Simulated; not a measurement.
# Vibrations at H_i in Al2O3 (R-3c)

Aim: the vibrational modes that H_i brings to Al2O3 (R-3c) at charge +1. Model: a cell of 80 host atoms with 1 H put in, relaxed beforehand.

Program: an electronic-structure code. Level of theory: plane-wave PAW DFT, PBE; finite-displacement force constants among the atoms nearest to a defect, the others at rest. Results are calculated unless marked as measured.

## Step 1: Set-up

The cell holds 81 atoms: 32 Al, 48 O and 1 H. Cell: a = 10.363 Å, b = 10.363 Å, c = 10.363 Å, α = 55.3°, β = 55.3°, γ = 55.3°. It derives from Al2O3 (space group R-3c). Nearest the centre at fractional (0.731, 0.199, 0.496): O49 at 1.05 Å, H81 at 1.45 Å, Al54 at 1.58 Å, Al41 at 1.75 Å, O80 at 1.83 Å, O58 at 1.87 Å, O46 at 2.28 Å, Al53 at 2.30 Å. The cell carries charge +1.

The cell's shortest repeat is 9.6 Å.

## Step 2: Vibrational modes, charge +1

Forces under small displacements give the force constants. A mode that lives on the defect needs only the atoms around it, at up to six displacements each.

The 14 atoms nearest to the defect's light atom are displaced in turn, the others stay at rest.

The choice cuts a shell of neighbours at 2.96 Å, so modes on the outermost atoms depend on the cut, which can also split degenerate modes.

Input file phon.qp1.n14/input.yaml:

```yaml
crystal:
  lattice:
    - [4.80856007, 2.77622345, 8.74991451]
    - [-4.80856007, 2.77622345, 8.74991451]
    - [0.0, -5.5524469, 8.74991451]
  atoms:
    - { symbol: Al, position: [0.32387786603, 0.32229403155, 0.32443744008] }
    - { symbol: Al, position: [0.41532307526, 0.43432214956, 0.42429881901] }
[... 1 atom line left out ...]
    - { symbol: Al, position: [0.18056369866, 0.17394509473, 0.17601238541] }
    - { symbol: O, position: [0.22292724965, 0.02777198735, 0.37661317999] }
[... 1 atom line left out ...]
    - { symbol: O, position: [0.03444568984, 0.37420929995, 0.22211583171] }
[... 3 atom lines left out ...]
    - { symbol: Al, position: [0.32512299089, 0.32341876135, 0.82355134613] }
[... 1 atom line left out ...]
    - { symbol: Al, position: [0.07543078492, 0.07269993086, 0.57569867963] }
[... 2 atom lines left out ...]
    - { symbol: O, position: [0.47457489555, 0.12391842601, 0.77629376222] }
[... 1 atom line left out ...]
    - { symbol: O, position: [0.37611409944, 0.22112631492, 0.5307894077] }
[... 1 atom line left out ...]
    - { symbol: O, position: [0.27950438755, 0.47128040685, 0.6252015558] }
[... 5 atom lines left out ...]
    - { symbol: O, position: [0.47159059582, 0.62529343221, 0.27944573287] }
[... 2 atom lines left out ...]
    - { symbol: O, position: [0.12515084104, 0.77802854578, 0.47385091284] }
[... 7 atom lines left out ...]
    - { symbol: O, position: [0.02846793757, 0.87461458713, 0.72321397352] }
[... 3 atom lines left out ...]
    - { symbol: Al, position: [0.8389773197, 0.332152008, 0.31712543586] }
    - { symbol: Al, position: [0.92897916873, 0.42748602947, 0.42985509819] }
[... 1 atom line left out ...]
    - { symbol: Al, position: [0.67495508628, 0.17601126244, 0.17429216266] }
    - { symbol: O, position: [0.71658729668, 0.03823311665, 0.37919174365] }
    - { symbol: O, position: [0.97088367825, 0.12758639801, 0.28046079129] }
    - { symbol: O, position: [0.52765938026, 0.37509454075, 0.22282828292] }
    - { symbol: O, position: [0.87434358452, 0.22139332704, 0.03090965133] }
    - { symbol: O, position: [0.63201251206, 0.28534786624, 0.45135391655] }
    - { symbol: O, position: [0.78098969728, 0.47229531754, 0.12562928924] }
[... 2 atom lines left out ...]
    - { symbol: Al, position: [0.56449507686, 0.06043600823, 0.5905630735] }
    - { symbol: Al, position: [0.68223567142, 0.16874659299, 0.68356876524] }
    - { symbol: O, position: [0.72350668418, 0.02490645396, 0.8794452796] }
[... 1 atom line left out ...]
    - { symbol: O, position: [0.53224283661, 0.37150918868, 0.71693252744] }
    - { symbol: O, position: [0.87542726796, 0.22228577816, 0.52903257776] }
[... 1 atom line left out ...]
    - { symbol: O, position: [0.77904993594, 0.47113614426, 0.62720783442] }
[... 1 atom line left out ...]
    - { symbol: Al, position: [0.92745778541, 0.92667250696, 0.42829585291] }
[... 1 atom line left out ...]
    - { symbol: Al, position: [0.67640724634, 0.67704370885, 0.17688119809] }
    - { symbol: O, position: [0.72512857345, 0.52854774994, 0.37492016482] }
[... 5 atom lines left out ...]
    - { symbol: Al, position: [0.82570868922, 0.8211240418, 0.82677772886] }
[... 1 atom line left out ...]
    - { symbol: Al, position: [0.57486877991, 0.57257742525, 0.57489883539] }
[... 3 atom lines left out ...]
    - { symbol: O, position: [0.52686613654, 0.8673425461, 0.72937839751] }
[... 2 atom lines left out ...]
    - { symbol: O, position: [0.77561887725, 0.97437442084, 0.62690417118] }
    - { symbol: H, position: [0.67998626797, 0.22285630101, 0.37761288561] }
  host:
    repeats: [2, 2, 2]
    atoms:
      - { symbol: Al, position: [0.64787544, 0.64787544, 0.64787544] }
      - { symbol: Al, position: [0.85212456, 0.85212456, 0.85212456] }
      # ... 8 more atoms of the perfect host
total_charge: 1
basis:
  ecutwfc: 420
  xc_grid: 2
hamiltonian:
  xc: pbe
kpoints:
  mp_grid: { grid: [1, 1, 1] }
scf:
  occupations: { method: fermi_dirac, width: 0.01 }
  max_iter: 60
output: {}
checkpoint:
  read: "../qp1.relax_smeared.run"
  write: "../phon.qp1.n14.run"
  compress: false
  write_wavefunctions: false
  write_every: 100000
phonons:
  supercell: [1, 1, 1]
  displaced_sites: [1, 17, 40, 43, 44, 45, 46, 48, 49, 52, 53, 61, 79, 80]
```

Started as:

```
$ dft run input.yaml --threads 4 --pin off --max-ram 7536MiB --backend cpu --events-out ev --progress --plain --runs-dir out
```

Numbers of over 12 decimals in the logs are rounded to 6 here.

The program printed:

```text
[... repeated set-up lines and file paths are left out, and long positions are rounded to six places ...]
Engine: dft, x86_64-unknown-linux-gnu
Pseudopotentials: kind: paw
Pseudopotential: Al, paw, valence charge 3, recommended cutoff 420 eV (normal), Al.paw
Pseudopotential: O, paw, valence charge 6, recommended cutoff 420 eV (normal), O.paw
Pseudopotential: H, paw, valence charge 1, recommended cutoff 420 eV (normal), H.paw
Functional definition: PBE
  parameter kappa = 0.804
  parameter beta = 0.066725
  exchange = pbe_x(kappa = kappa, mu = beta*pi^2/3)
  correlation = pbe_c(beta = beta)
Crystal: 81 atoms, lattice volume = 700.849 Å³
Basis set: ecut = 420 eV, 13757 PW (Γ), exchange–correlation on 144×144×144 points (8 copies of the dense FFT grid, shifted against one another)
Bands: 273, of which v1, the nominal top of the filled ones, is band 192 counted from 1 (191 counted from 0)
Symmetry: 1 space group operations
k-points: 1
Non-local potential: Al, projectors of the file, l = 0: 2, l = 1: 2, l = 2: 1
Non-local potential: O, projectors of the file, l = 0: 2, l = 1: 2, l = 2: 1
Non-local potential: H, projectors of the file, l = 0: 2, l = 1: 1
PAW form: soft (Blöchl's): semilocal exchange-correlation on the pseudo side does not see the compensation charge
PAW one-centre angular grid: Al, 110 points (default); XC on 64 Gauss nodes
PAW one-centre angular grid: O, 110 points (default); XC on 64 Gauss nodes
PAW one-centre angular grid: H, 110 points (default); XC on 64 Gauss nodes
Initial density: read from a saved state, or passed on in memory by an earlier SCF of this step, an earlier step, the calling program or the single point that the run made first
Initial wavefunctions: those read from a saved state, or passed on in memory by an earlier step or the calling program
Functional: x = pbe(κ = 0.804, μ = 0.219515), c = pbe(β = 0.066725)
iter 1 solved again at ethr=1.00e-12 eV; its pass at ethr=3.10e-3 eV (dr2=2.89e-9 eV) is discarded
SCF iter   1: F=—  HF=-44581.133489 eV  |F-HF|=—  |Δ(HF+E_count)|=         —  Δρ=6.04e-7  dr2=2.87e-9  ethr=1.00e-12  ⟨swp⟩=3.0  Hψ=951  notcnv=0
preconditioner: auto → Resta (q_TF=auto, 2.468 Å⁻¹)  ε∞=3.5  [insulator: Δε(μ)=5.785 eV  Ē_g=17.249 eV  σ=0.010 eV  W_gap=1.00  n_scr=174 (ndim 8)  ℏωp=27.5 eV  f_vac=0.000  D(μ)=0.00/eV (n_scr^D=0)  ε∞_Penn≈3.5]
SCF iter   2: F=—  HF=-44581.133489 eV  |F-HF|=—  |Δ(HF+E_count)|=  3.93e-10  Δρ=3.70e-7  dr2=1.17e-9  ethr=1.00e-12  ⟨swp⟩=1.0  Hψ=273  notcnv=0
SCF iter   3: F=—  HF=-44581.133489 eV  |F-HF|=—  |Δ(HF+E_count)|=  4.51e-10  Δρ=2.19e-7  dr2=2.82e-10  ethr=1.00e-12  ⟨swp⟩=1.0  Hψ=273  notcnv=0
SCF iter   4: F=-44581.133489 eV  HF=-44581.133489 eV  |F-HF|=1.46e-11  |Δ(HF+E_count)|=  2.91e-11  Δρ=2.40e-8  dr2=4.10e-12  ethr=1.00e-12  ⟨swp⟩=3.0  Hψ=886  notcnv=0
SCF 1 converged in 4 iterations: F = -44581.133489 eV  dr2 = 4.10e-12
[...]
SCF 2 converged in 8 iterations: F = -44581.133436 eV  dr2 = 2.53e-12
[...]
SCF 3 converged in 5 iterations: F = -44581.133427 eV  dr2 = 9.41e-13
[...]
SCF 4 converged in 8 iterations: F = -44581.133439 eV  dr2 = 2.59e-12
[...]
SCF 5 converged in 5 iterations: F = -44581.133434 eV  dr2 = 9.80e-13
[...]
SCF 6 converged in 8 iterations: F = -44581.133450 eV  dr2 = 3.04e-12
[...]
SCF 7 converged in 5 iterations: F = -44581.133437 eV  dr2 = 9.37e-13
[...]
SCF 8 converged in 8 iterations: F = -44581.133427 eV  dr2 = 3.46e-12
[...]
SCF 9 converged in 5 iterations: F = -44581.133424 eV  dr2 = 9.81e-13
[...]
SCF 10 converged in 8 iterations: F = -44581.133427 eV  dr2 = 4.62e-12
[...]
SCF 11 converged in 5 iterations: F = -44581.133421 eV  dr2 = 1.03e-12
[...]
SCF 12 converged in 8 iterations: F = -44581.133419 eV  dr2 = 3.29e-12
[...]
SCF 13 converged in 5 iterations: F = -44581.133440 eV  dr2 = 1.39e-12
[...]
SCF 14 converged in 8 iterations: F = -44581.133434 eV  dr2 = 2.61e-12
[...]
SCF 81 converged in 5 iterations: F = -44581.133436 eV  dr2 = 8.87e-13
[...]
SCF 82 converged in 8 iterations: F = -44581.133438 eV  dr2 = 2.43e-12
[...]
SCF 83 converged in 5 iterations: F = -44581.133435 eV  dr2 = 9.67e-13
[...]
SCF 84 converged in 8 iterations: F = -44581.133438 eV  dr2 = 2.55e-12
[...]
SCF 85 converged in 5 iterations: F = -44581.133444 eV  dr2 = 9.72e-13
SCF converged after 4 iterations
Free energy (F): -44581.133489 eV
Harris-Foulkes:  -44581.133489 eV  (|F-HF|=1.46e-11)
Internal energy: -44581.133489 eV  (E = F + TS)
E sigma→0 (E₀):  -44581.133489 eV
Fermi energy:    10.291626 eV
--- Per-component energies (eV) ---
  E_band       = 420.834395
  E_kinetic    = 9430.058251
  E_local      = -16076.503680  (includes V_loc(G=0)·N_el)
  E_nonlocal   = 2587.579488
  E_hartree    = 5951.823042
  E_xc         = -4898.241401
  E_vxc        = -5562.997239  (∫ρ·V_xc dr)
  E_paw        = -22568.220139  (= ΣΔE_a)
  E_vpaw       = -1861.068584  (= ΣTr[D̂ρ^β])
  E_aug_tail   = 0.120074  (compensation charges beyond the density's cutoff)
  E_ewald      = -19007.749124
  E_smearing   = -0.000000  (= −TS)
  E_closure    = 0.000000  (closes the sum)
  E_deformation_potential = 18.204229  (in the stress; not in F)
  Σ components = -44581.133489   (vs F -44581.133489, Δ=0.00e0)
--- Forces (eV/Å), atoms counted from 1 ---
  atom   1  Al     0.00220669     0.00023470    -0.00257660
  atom   2  Al     0.00045701     0.00112816    -0.00429372
  [... 38 atoms left out ...]
  atom  41  Al    -0.00099315     0.00249549     0.00665735
  [... 3 atoms left out ...]
  atom  45  O     -0.00056924    -0.00051571     0.00302198
  atom  46  O     -0.00026575     0.00054665    -0.00119268
  [... 2 atoms left out ...]
  atom  49  O     -0.00187695    -0.00021053     0.00077968
  [... 3 atoms left out ...]
  atom  53  Al     0.00026529     0.00336466    -0.00228979
  atom  54  Al     0.00086587    -0.00005806     0.00395945
  [... 3 atoms left out ...]
  atom  58  O     -0.00043724    -0.00127196    -0.00157344
  [... 3 atoms left out ...]
  atom  62  Al    -0.00025742     0.00048048    -0.00207558
  [... 17 atoms left out ...]
  atom  80  O      0.00135301    -0.00178585     0.00048363
  atom  81  H     -0.00009739    -0.00544235    -0.00573169
  max |Σ_I F_I| component: 7.81e-7 eV/Å
--- Band table (eV) ---
  k-point 0: bands = ["-12.4207", "-11.4660", "-10.6789", "-10.6063", [... 265 left out ...] "20.2687", "20.2997", "20.3234", "20.3763"]
--- Phonons: 84 displaced members + reference (amplitude 0.0025 Å, Σ member SCF iterations 546) ---
  symmetry images taken by strict's conditions (phonons.symmetry_images: auto; settled by no image being taken that strict refuses)
  force constants formed among 14 of 81 sites (Al 1, O 17, Al 40, Al 43, O 44, O 45, O 46, O 48, O 49, Al 52, Al 53, Al 61, O 79, H 80); the other 67 at rest. The modes move the named sites alone.
  the frequencies, the zero-point energy and the sums are of the block with the acoustic sum rule laid on its rows. Row sums over every site: 1.5e-4 eV/Å² at the most
  transpose residual: 2.5e-4 eV/Å²
  largest component of a force at the reference: 6.7e-3 eV/Å on a named site, 6.2e-3 eV/Å on a site at rest
  frequencies among the named sites at Γ of the cell (cm⁻¹): 289.21 291.42 307.10 316.50 335.12 337.99 358.76 367.10 385.63 391.75 397.19 403.80 409.32 416.98 417.32 427.22 431.35 437.39 446.26 454.51 456.90 471.86 480.09 485.50 491.12 504.01 522.49 535.89 [...]
  unstable modes among the named sites: 0
  frequencies as built, with no sum rule (cm⁻¹): 289.21 291.42 307.10 316.49 335.12 337.99 358.76 367.10 385.63 391.75 397.19 403.80 409.32 416.98 417.32 427.22 431.35 437.39 446.26 454.51 456.90 471.86 480.09 485.50 491.12 504.01 522.49 535.88 539.34 551.61 [...]
  zero-point energy: 1.459296 eV/cell   skipped modes (ω ≤ 0): 0
  not written: the harmonic force-constant file, the file of eigenvectors (these modes' are written with the force constants), the density of states and the dispersion, which are of every site
```

Wall time 1.9 min (4 threads of AMD EPYC 9R45, shared host); peak memory 1.1 GiB.

Frequencies (cm⁻¹): 289, 291, 307, 316, 335, 338, 359, 367, 386, 392, 397, 404, 409, 417, 417, 427, 431, 437, 446, 455, 457, 472, 480, 486, 491, 504, 522, 536, 539, 552, 567, 598, 610, 615, 627, 646, 651, 664, 680, 929, 1264, 3028.

The highest modes, neighbours within 0.3 cm⁻¹ together, with the atoms that hold the largest share of the mass-weighted motion:

```
mode (cm⁻¹)  modes  mostly on  share
       3028      1        H81   0.94
       1264      1        H81   0.96
        929      1        H81   0.79
        680      1  5 O atoms   0.79
        664      1  6 O atoms   0.85
        651      1  6 O atoms   0.88
        646      1  6 O atoms   0.82
        627      1  5 O atoms   0.86
        615      1  4 O atoms   0.58
        610      1  5 O atoms   0.75
        598      1  5 O atoms   0.72
        567      1  3 O atoms   0.61
```

Displacements in the mode at 3028 cm⁻¹, the longest set to 1:

```
atom      x      y      z
 H81  -0.50  -0.41   0.76
 O49   0.03   0.02  -0.05
```

The same force constants with one atom's mass changed (harmonic; one of equivalent atoms and modes; a selection: the three modes with most weight on each atom were tried, and rows pass where the shift fits the atom's share). 0.113 u is the muon, whose zero-point motion makes the harmonic value poor.

```
atom  mass (u)  new mass (u)  mode (cm⁻¹)  with the new mass (cm⁻¹)  old over new
 H81     1.008         0.113         3028                      8790         0.344
 H81     1.008         0.113         1264                      3706         0.341
 H81     1.008         2.014         3028                      2206         1.373
 H81     1.008         2.014         1264                       916         1.380
 H81     1.008         2.014          929                       742         1.252
 H81     1.008         3.016         3028                      1854         1.633
 H81     1.008         3.016         1264                       774         1.633
 O45    15.999        17.999          680                       673         1.010
 O45    15.999        17.999          610                       599         1.018
 O45    15.999        17.999          536                       527         1.017
 O49    15.999        17.999          335                       330         1.015
 O49    15.999        17.999          307                       303         1.014
```

## Step 3: Fewer atoms displaced

How many atoms must move for the mode to settle, and what does each cost?

The input phon.qp1.n1/input.yaml has the atoms of phon.qp1.n14/input.yaml; these sections differ:

```yaml
checkpoint:
  read: "../qp1.relax_smeared.run"
  write: "../phon.qp1.n1.run"
  compress: false
  write_wavefunctions: false
  write_every: 100000
phonons:
  supercell: [1, 1, 1]
  displaced_sites: [80]
```

The program printed:

```text
[...]
Crystal: 81 atoms, lattice volume = 700.849 Å³
Basis set: ecut = 420 eV, 13757 PW (Γ), exchange–correlation on 144×144×144 points (8 copies of the dense FFT grid, shifted against one another)
Bands: 273, of which v1, the nominal top of the filled ones, is band 192 counted from 1 (191 counted from 0)
[... 1 set-up line as in the run before ...]
k-points: 1
[...]
--- Band table (eV) ---
[...]
force constants formed among 1 of 81 sites (H 80); the other 80 at rest. The modes move the named sites alone.
[...]
transpose residual: 2.2e-4 eV/Å²
[...]
frequencies among the named sites at Γ of the cell (cm⁻¹): 852.45 1240.74 2938.15
  unstable modes among the named sites: 0
  frequencies as built, with no sum rule (cm⁻¹): 852.45 1240.74 2938.15
  zero-point energy: 0.311903 eV/cell   skipped modes (ω ≤ 0): 0
[...]
[key lines of the parts left out:]
SCF converged after 4 iterations
Free energy (F): -44581.133489 eV
Fermi energy:    10.291626 eV
```

Wall time 9.8 s (4 threads); peak memory 1.1 GiB.

The three highest modes against the number of displaced atoms:

```
atoms     modes (cm⁻¹)     time
    1  2938, 1241, 852    9.8 s
    2  3026, 1245, 894     18 s
    4  3027, 1255, 907     34 s
    8  3027, 1262, 918     66 s
   14  3028, 1264, 929  1.9 min
```

## Step 4: Summary of results

```yaml
atoms_displaced: 14
highest_modes: 3028, 1264, 929, 680 cm⁻¹
highest_mode_lies_on: H81, share 0.94
```

What this shows: The highest mode among the displaced atoms lies at 3028 cm⁻¹, with a share of 0.94 on H81. More than 3 % above the host's highest zone-centre mode (862 cm⁻¹, from a linear-response run of the host's unit cell, which may be at another functional or a lower cutoff, so it is good to some per cent) lie 3028 cm⁻¹ (H81), 1264 cm⁻¹ (H81), 929 cm⁻¹ (H81). A mode above the host's spectrum can't spread into the crystal, and holding atoms can only lower the highest mode, so that one is local unless the host has higher modes off the zone centre. In the relaxed cell the nearest neighbours of H81 are O49 at 1.01 Å, O45 at 1.72 Å and Al53 at 2.05 Å. Deuterium moves the 3028 cm⁻¹ mode to 2206 cm⁻¹, a ratio of 1.373 against √2 = 1.414 for a hydrogen on a fixed wall. These values are harmonic: anharmonicity lowers a free stretch of hydrogen by some per cent, and for hydrogen in a short hydrogen bond or a bridge it is much larger. The highest mode is within 1 % of its last value from 2 atoms on, at 18 s against 1.9 min. Limits: harmonic modes at zero temperature, the far atoms held, one cell of 81 atoms sampled at the zone centre, and PBE's own bond lengths, which move frequencies by a few per cent.

[Logs are printed without paths, hosts, clocks, repeated set-up lines and the standing remarks that a program may print on its own settings, such as how far it seeks lower states.]

[Hosts, paths, dates, database ids (printed as entryN), source tags and the programs' standing remarks are cut or masked in the printed files.]

[For some hosts the program warned that the k-mesh of the response run may be too coarse for force constants and the static dielectric constant; such warnings are not shown here.]
